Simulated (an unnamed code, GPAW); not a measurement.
**Optical response of CSeO (model structure)**

Aim: the dielectric function of CSeO (model structure), and the optical constants that follow from it. The cell was made here by substitution or stacking, whether or not such a phase is known. It was built so: All S replaced by Se in the R3m structure of CSO. The cell is first relaxed with the unnamed code.

Calculated with GPAW 26.7.0; DFT, LDA, plane-wave PAW (GPAW data sets), scalar-relativistic, RPA, optical limit.

This is a report of a sequence of runs, with most program output left out.

## 1. The starting structure

The structure is trigonal, space group R3m (No. 160). The conventional cell has a = 6.948 Å, b = 6.948 Å, c = 6.402 Å, α = 90.00°, β = 90.00°, γ = 120.00°. Nearest to Se lie 1 C at 1.64 Å. O has 1 C at 1.24 Å nearest. Nearest to C lie 1 O at 1.24 Å and 1 Se at 1.64 Å. All S replaced by Se in the R3m structure of CSO. Farther neighbours and most contacts between anions are not listed.

Structure file:

```cif
data_structure
_symmetry_space_group_name_H-M 'R3m:H'
_symmetry_Int_Tables_number 160
_cell_length_a 6.9480
_cell_length_b 6.9480
_cell_length_c 6.4024
_cell_angle_alpha 90.000
_cell_angle_beta 90.000
_cell_angle_gamma 120.000
_cell_volume 267.67
loop_
_atom_site_label
_atom_site_type_symbol
_atom_site_symmetry_multiplicity
_atom_site_Wyckoff_symbol
_atom_site_fract_x
_atom_site_fract_y
_atom_site_fract_z
_atom_site_occupancy
Se1 Se 3 a 0.00000 0.00000 0.54100 1
O1 O 3 a 0.00000 0.00000 0.99149 1
C1 C 3 a 0.00000 0.00000 0.79770 1
```

## 2. Relaxation

Spectra hang on bond lengths, so the cell is first brought to its minimum.

This step: DFT, LDA, plane-wave PAW, default files, scalar-relativistic, relaxation (unnamed code).

The input, input.yaml:

```yaml
crystal:
  lattice:
    - [3.4740248617, 2.005729189, 2.1341168]
    - [-3.4740248617, 2.005729189, 2.1341168]
    - [0.0, -4.0114583781, 2.1341168]
  atoms:
    - { symbol: Se, position: [0.541004, 0.541004, 0.541004] }
    - { symbol: O, position: [0.991493, 0.991493, 0.991493] }
    - { symbol: C, position: [0.797703, 0.797703, 0.797703] }
kpoints:
  mp_grid: { grid: [5, 5, 5] }
scf:
  occupations: { method: fermi_dirac, width: 0.05 }
hamiltonian:
  xc: lda
output:
  forces: true
  stress: true
relax:
  f_tol: 0.02
  max_steps: 50
  cell: {}
```

On the command line:

```console
$ dft run input.yaml --threads 1 --pin off --max-ram 4096MiB --backend cpu --events-out ev --progress --plain --runs-dir out
```

It took 38 s on 1 thread of Arm Neoverse V1, shared host; peak memory 0.34 GiB.

Step by step:

```tsv
step	energy less that of the first step (eV)	largest force component (eV/Å)	pressure (GPa)	volume (Å³)
1	0.0000	7.6734	-3.27	89.22
2	-0.3232	2.9949	-0.88	82.37
3	-0.4209	1.1235	0.89	72.94
4	-0.4504	0.5698	0.13	68.38
5	-0.4670	0.2459	-0.49	64.95
6	-0.4758	0.1546	-0.14	62.30
7	-0.4753	0.0148	0.03	62.74
8	-0.4748	0.0298	-0.04	62.96
9	-0.4748	0.0010	0.00	62.95
10*	-0.4597	0.0110	-0.36	62.95
11	-0.4648	0.0027	-0.19	61.80
12	-0.4670	0.0016	-0.06	61.13
13	-0.4681	0.0011	0.00	60.76
14*	-0.4631	0.0006	-0.10	60.76
15	-0.4649	0.0008	0.00	60.18
16*	-0.4634	0.0004	-0.02	60.18
```

Relaxation steps marked * repeat the geometry before them on a plane-wave basis chosen anew for their cell, so energy and pressure can jump there.

Forces are held to the 6 operations that the run works with; a distortion that breaks them can't arise in this run.

```tsv
cell as run	before	after	change
a (Å)	4.544	3.968	-12.7 %
b (Å)	4.544	3.968	-12.7 %
c (Å)	4.544	3.968	-12.7 %
α (°)	99.74	98.53	-1.2 %
β (°)	99.74	98.53	-1.2 %
γ (°)	99.74	98.53	-1.2 %
volume (Å³/atom)	29.74	20.06	-32.5 %
```

The atoms that moved most (Å, as changes of fractional coordinates times the final cell):

```tsv
atom	dx	dy	dz	length
Se1	0.000	0.000	-0.161	0.161
O2	0.000	0.000	0.102	0.102
C3	0.000	0.000	0.059	0.059
```

The relaxed structure:

```xyz
3
Lattice="3.0070 1.7361 1.9213 -3.0070 1.7361 1.9213 0.0000 -3.4722 1.9213" Properties=species:S:1:pos:R:3 pbc="T T T"
Se    0.0000    0.0000    2.9577
O     0.0000    0.0000    5.8166
C     0.0000    0.0000    4.6567
```

The relaxation ends with a largest force component of 4.2e-4 eV/Å and a pressure of -0.02 GPa.

## 3. Ground state

First the ground state: is it a metal or has it a gap?

This step: DFT, LDA, plane-wave PAW (GPAW data sets), scalar-relativistic, ground state (GPAW 26.7.0).

The input, gs.py:

```python
from ase import Atoms
from ase.dft.bandgap import bandgap
from gpaw import GPAW, PW, FermiDirac

atoms = Atoms(['Se', 'O', 'C'],
              cell=[[3.007016417764, 1.736101738237, 1.921297797415],
                    [-3.007016417764, 1.736101738237, 1.921297797415],
                    [0.000000000000, -3.472203476524, 1.921297797370]],
              scaled_positions=[[0.513142435000, 0.513142435000, 0.513142435000],
                                [0.009143298400, 0.009143298400, 0.009143298400],
                                [0.807914266600, 0.807914266600, 0.807914266600]],
              pbc=[True, True, True])
atoms.calc = GPAW(mode=PW(400), xc='LDA', kpts={'size': (6, 6, 6), 'gamma': True},
                  occupations=FermiDirac(0.05), maxiter=150, txt='gs.txt')
print('energy (eV)', atoms.get_potential_energy())
print('Fermi level (eV)', atoms.calc.get_fermi_level())
print('valence electrons', atoms.calc.get_number_of_electrons())
print('gap (eV)', bandgap(atoms.calc, output=None)[0])
print('direct gap (eV)', bandgap(atoms.calc, direct=True, output=None)[0])
atoms.calc.write('gs.gpw')
```

On the command line:

```console
$ OMP_NUM_THREADS=1 python gs.py
```

This step gave:

```
energy                 : -18.67 eV
Fermi energy           : 2.207 eV
gap on the k-mesh      : 3.542 eV
direct gap on the mesh : 3.818 eV
electrons              : 16
```

There is a gap, 3.54 eV on this mesh (points off the mesh can give less), so no carriers' term is needed.

## 4. Bands for the response

The response needs many more empty bands than the density does.

This step: DFT, LDA, plane-wave PAW (GPAW data sets), scalar-relativistic, bands at fixed density (GPAW 26.7.0).

The input, nscf.py:

```python
from ase.dft.bandgap import bandgap
from gpaw import GPAW, FermiDirac

calc = GPAW('gs.gpw').fixed_density(kpts={'size': (9, 9, 9), 'gamma': True}, nbands=44, convergence={'bands': 38},
                                    occupations=FermiDirac(0.001), txt='nscf.txt')
print('gap (eV)', bandgap(calc, output=None)[0])
print('direct gap (eV)', bandgap(calc, direct=True, output=None)[0])
print('top band over the Fermi level (eV)', min(calc.get_eigenvalues(kpt=k)[37] for k in range(len(calc.get_ibz_k_points()))) - calc.get_fermi_level())
calc.write('full.gpw', mode='all')
```

On the command line:

```console
$ OMP_NUM_THREADS=1 python nscf.py
```

This step gave:

```
gap on the k-mesh      : 3.547 eV
direct gap on the mesh : 3.814 eV
```

## 5. Dielectric function, RPA

Local fields let the induced charge screen the field inside the cell, which as a rule lowers ε, most along directions where the density is uneven.

This step: DFT, LDA, plane-wave PAW (GPAW data sets), scalar-relativistic, RPA, optical limit (GPAW 26.7.0).

The input, df.py:

```python
from gpaw.response.df import DielectricFunction

df = DielectricFunction('full.gpw', frequencies={'type': 'nonlinear', 'domega0': 0.03, 'omega2': 8},
                        ecut=50,
                        eta=0.1,
                        nbands=38,
                        txt='df.txt')
for direction in ['x', 'z']:
    df.get_dielectric_function(xc='RPA', direction=direction, filename=f'df_{direction}.csv')
```

On the command line:

```console
$ OMP_NUM_THREADS=1 python df.py
```

Numbers from this step:

* electronic dielectric constant ε∞, mean over x, y and z (by symmetry where fewer were run): 3.099
* main peak of Im epsilon, first axis: 12.69 eV

The Im ε has structure finer than the step of the table below, so its rows give means over 0.5 eV, whole bins alone (the curve runs from 0 to 29.7 eV). Peaks (eV: height): E ∥ x 4.11: 1.91, 6.28: 1.10, 8.77: 2.27, 9.48: 2.61, 11.10: 2.50, 12.67: 2.74, 13.51: 2.12; E ∥ z 7.32: 15.2, 10.59: 6.16, 12.50: 6.06.

Values under the direct gap are tails of Lorentzian lines. Table of Im ε by photon energy; means over each step:

```tsv
photon energy (eV)	E ∥ x	E ∥ z
0.5	0.00312	0.00700
1.0	0.00664	0.0148
1.5	0.0111	0.0243
2.0	0.0177	0.0376
2.5	0.0292	0.0590
3.0	0.0563	0.103
3.5	0.207	0.291
4.0	1.48	1.83
4.5	1.72	3.15
5.0	1.19	3.38
5.5	0.747	3.64
6.0	0.862	2.75
6.5	0.945	2.71
7.0	0.794	8.82
7.5	0.565	8.25
8.0	0.726	1.27
8.5	1.60	1.10
9.0	1.98	1.06
9.5	2.25	1.30
10.0	1.70	1.89
10.5	1.91	5.15
11.0	2.37	4.38
11.5	2.07	3.71
12.0	1.60	3.77
12.5	1.76	5.23
13.0	1.91	2.64
13.5	2.05	2.02
14.0	1.65	1.15
14.5	1.46	1.41
15.0	1.24	1.34
15.5	1.24	0.700
16.0	1.03	0.682
16.5	0.872	0.743
17.0	0.718	0.526
17.5	0.695	0.414
18.0	0.624	0.368
18.5	0.686	0.371
19.0	0.660	0.364
19.5	0.624	0.492
20.0	0.522	0.540
20.5	0.431	0.444
21.0	0.435	0.332
21.5	0.386	0.292
22.0	0.375	0.265
22.5	0.403	0.240
23.0	0.465	0.256
23.5	0.515	0.230
24.0	0.501	0.193
24.5	0.436	0.169
25.0	0.389	0.178
25.5	0.364	0.197
26.0	0.344	0.184
26.5	0.336	0.182
27.0	0.345	0.159
27.5	0.364	0.148
28.0	0.395	0.152
28.5	0.399	0.145
29.0	0.401	0.133
```

The Re ε by photon energy:

```tsv
photon energy (eV)	E ∥ x	E ∥ z
0	2.59	4.12
1	2.62	4.19
2	2.73	4.44
3	3.04	5.05
4	3.82	6.80
5	1.89	4.84
6	2.38	3.88
7	2.22	8.91
8	3.11	-1.38
9	2.39	1.54
10	1.93	3.83
11	1.64	1.42
12	0.876	0.754
13	1.02	-1.61
14	0.457	-0.999
15	0.472	-1.10
16	0.272	-0.315
17	0.458	-0.293
18	0.596	0.0370
19	0.552	0.279
20	0.503	0.248
21	0.646	0.201
22	0.740	0.311
23	0.807	0.395
24	0.701	0.431
25	0.698	0.537
26	0.726	0.551
27	0.778	0.574
28	0.790	0.629
29	0.738	0.641
```

Refractive index n and extinction k against photon energy:

```tsv
photon energy (eV)	n, E ∥ x	k, E ∥ x	n, E ∥ z	k, E ∥ z
0	1.61	0	2.03	0
1	1.62	0.00204	2.05	0.00359
2	1.65	0.00529	2.11	0.00885
3	1.74	0.0155	2.25	0.0222
4	2.00	0.427	2.63	0.354
5	1.43	0.392	2.31	0.717
6	1.57	0.262	2.08	0.655
7	1.51	0.275	3.28	1.35
8	1.77	0.203	0.460	1.26
9	1.65	0.565	1.30	0.396
10	1.49	0.549	2.00	0.433
11	1.51	0.804	1.74	1.27
12	1.15	0.674	1.48	1.20
13	1.25	0.732	0.812	1.51
14	1.03	0.782	0.491	1.11
15	0.941	0.643	0.569	1.19
16	0.805	0.614	0.457	0.724
17	0.805	0.436	0.391	0.668
18	0.851	0.358	0.452	0.409
19	0.841	0.394	0.605	0.296
20	0.780	0.326	0.645	0.411
21	0.846	0.264	0.543	0.305
22	0.886	0.210	0.600	0.223
23	0.932	0.251	0.660	0.201
24	0.884	0.283	0.672	0.145
25	0.866	0.227	0.742	0.119
26	0.874	0.196	0.752	0.121
27	0.903	0.191	0.765	0.102
28	0.915	0.216	0.799	0.0992
29	0.888	0.226	0.805	0.0824
```

The loss function −Im 1/ε at q → 0 has structure finer than the step of the table below, so its rows give means over 0.5 eV, whole bins alone (the curve runs from 0 to 29.7 eV). Peaks (eV: height): E ∥ x 4.84: 0.258, 12.02: 0.488, 16.75: 1.13, 17.50: 1.09, 19.81: 1.03, 24.50: 0.738; E ∥ z 8.21: 1.05, 17.83: 2.76, 20.57: 2.23.

Values under the direct gap are tails of Lorentzian lines. Table of loss function −Im 1/ε at q → 0 by energy loss; means over each step:

```tsv
energy loss (eV)	E ∥ x	E ∥ z
0.5	4.6e-4	4.1e-4
1.0	9.6e-4	8.4e-4
1.5	0.00156	0.00132
2.0	0.00236	0.00190
2.5	0.00358	0.00269
3.0	0.00599	0.00398
3.5	0.0155	0.00810
4.0	0.0974	0.0376
4.5	0.184	0.0752
5.0	0.227	0.0949
5.5	0.142	0.125
6.0	0.133	0.120
6.5	0.163	0.0686
7.0	0.142	0.0608
7.5	0.0968	0.0807
8.0	0.0729	0.481
8.5	0.116	0.686
9.0	0.193	0.309
9.5	0.253	0.184
10.0	0.269	0.103
10.5	0.233	0.130
11.0	0.296	0.219
11.5	0.365	0.263
12.0	0.463	0.255
12.5	0.307	0.173
13.0	0.422	0.257
13.5	0.425	0.290
14.0	0.570	0.493
14.5	0.640	0.635
15.0	0.710	0.464
15.5	0.742	0.744
16.0	0.907	1.17
16.5	1.02	1.10
17.0	0.999	1.49
17.5	1.00	2.21
18.0	0.856	2.65
18.5	0.839	2.36
19.0	0.883	1.80
19.5	0.918	1.38
20.0	0.983	1.53
20.5	0.837	2.02
21.0	0.727	2.14
21.5	0.666	1.76
22.0	0.549	1.55
22.5	0.515	1.19
23.0	0.537	1.13
23.5	0.603	1.02
24.0	0.682	0.861
24.5	0.705	0.630
25.0	0.619	0.564
25.5	0.586	0.587
26.0	0.533	0.546
26.5	0.496	0.523
27.0	0.475	0.449
27.5	0.479	0.394
28.0	0.512	0.371
28.5	0.550	0.353
29.0	0.571	0.307
```

The Im ε, E ∥ x has structure finer than the step of the table below, so its rows give means over 1 eV, whole bins alone (the curve runs from 0 to 29.7 eV). Peaks (eV: height): without local fields 4.1: 2.13, 8.6: 5.14, 9.3: 4.47, 11.6: 3.43, 13.4: 2.21; with local fields 4.1: 1.91, 6.3: 1.10, 8.8: 2.27, 9.5: 2.61, 11.1: 2.50, 12.7: 2.74, 13.5: 2.12.

Values under the direct gap are tails of Lorentzian lines. Im ε, E ∥ x against photon energy; means over each step:

```tsv
photon energy (eV)	without local fields	with local fields
1	0.00847	0.00675
2	0.0225	0.0183
3	0.0784	0.0653
4	1.39	1.25
5	1.43	1.21
6	1.03	0.866
7	1.05	0.779
8	2.03	0.773
9	3.96	2.11
10	3.21	1.80
11	2.87	2.23
12	2.64	1.65
13	1.57	2.02
14	1.45	1.71
15	1.12	1.30
16	0.914	1.04
17	0.715	0.752
18	0.678	0.646
19	0.642	0.654
20	0.474	0.529
21	0.439	0.421
22	0.450	0.379
23	0.538	0.461
24	0.463	0.499
25	0.318	0.389
26	0.288	0.346
27	0.333	0.346
28	0.336	0.391
29	0.277	0.400
```

From ε follow the optical constants at some laser and lamp lines:

```tsv
wavelength (nm)	n x	k x	R (%) x	1/α x	n z	k z	R (%) z	1/α z
1550	1.62	0.002	5.5	78 µm	2.04	0.003	11.7	44 µm
1064	1.62	0.002	5.6	35 µm	2.05	0.004	11.9	20 µm
800	1.63	0.004	5.8	18 µm	2.07	0.006	12.2	10 µm
532	1.67	0.007	6.4	5.9 µm	2.14	0.012	13.2	3.6 µm
365	1.83	0.032	8.6	898 nm	2.36	0.040	16.4	726 nm
308	1.98	0.457	12.8	54 nm	2.63	0.377	21.0	65 nm
193	1.51	0.323	5.6	47 nm	2.29	0.489	17.2	31 nm
```

Below the direct gap, k and the depth come from the tails of the Lorentzian lines, not from transitions.

Rows near the edge hang on the gap, which this functional as a rule makes too small, and phonon-assisted absorption is left out.

At 1064 nm the birefringence n(z) − n(x) is +0.431: the crystal is uniaxial positive at this level.

## 6. What came out

```yaml
electronic_dielectric_constant_eps_infinity_mean_over_x_y_and_z_by_symmetry_where_fewer_were_run_rpa: 3.10
main_peak_of_im_epsilon_first_axis: 12.7 eV
```

**Reading.** At this level (LDA, RPA) CSeO has a mean ε∞ = 3.10 and n = 1.62 at 1550 nm (E ∥ x), and Im ε peaks at 12.7 eV (E ∥ x). The cell shrank by 32.5 % in volume. On the mesh the gap is 3.55 eV and the least direct gap 3.81 eV, so on this mesh the band edges lie at different points. Local fields change the static value along x from 3.02 to 2.59 (-14 %). Distinct maxima of Im ε, read by a parabola through the highest points, lie at 8.74 eV (2.3), 9.45 eV (2.6), 11.08 eV (2.5) and 12.69 eV (2.8) for E ∥ x. The static values by axis are 2.59 (x), 4.12 (z). At 1064 nm the birefringence n(z) − n(x) is +0.431: the crystal is uniaxial positive at this level. Excitons and phonon-assisted transitions are missing; LDA gaps are as a rule too small, which pulls the onset down and ε∞ up. The sum runs over mesh points, so small or evenly spaced maxima can still be ripples of the mesh. The curves end at 30 eV, about where the summed bands run out. In this version of GPAW the matrix elements of the optical limit are incomplete, which can lower ε − 1 by up to a tenth where first-row anions or d states rule, and shift it by more in d metals. Besides steps told in other documents, this task had 1 run with a known fault of program or setting; those not told in a step above aren't shown.

[Machine, clock and banner lines and Python warnings are left out of the logs.]

[Logs are printed without paths, hosts, clocks, repeated set-up lines and the standing remarks that a program may print on its own settings, such as how far it seeks lower states.]

[Hosts, paths, dates, database ids (printed as entryN), source tags and the programs' standing remarks are cut or masked in the printed files.]
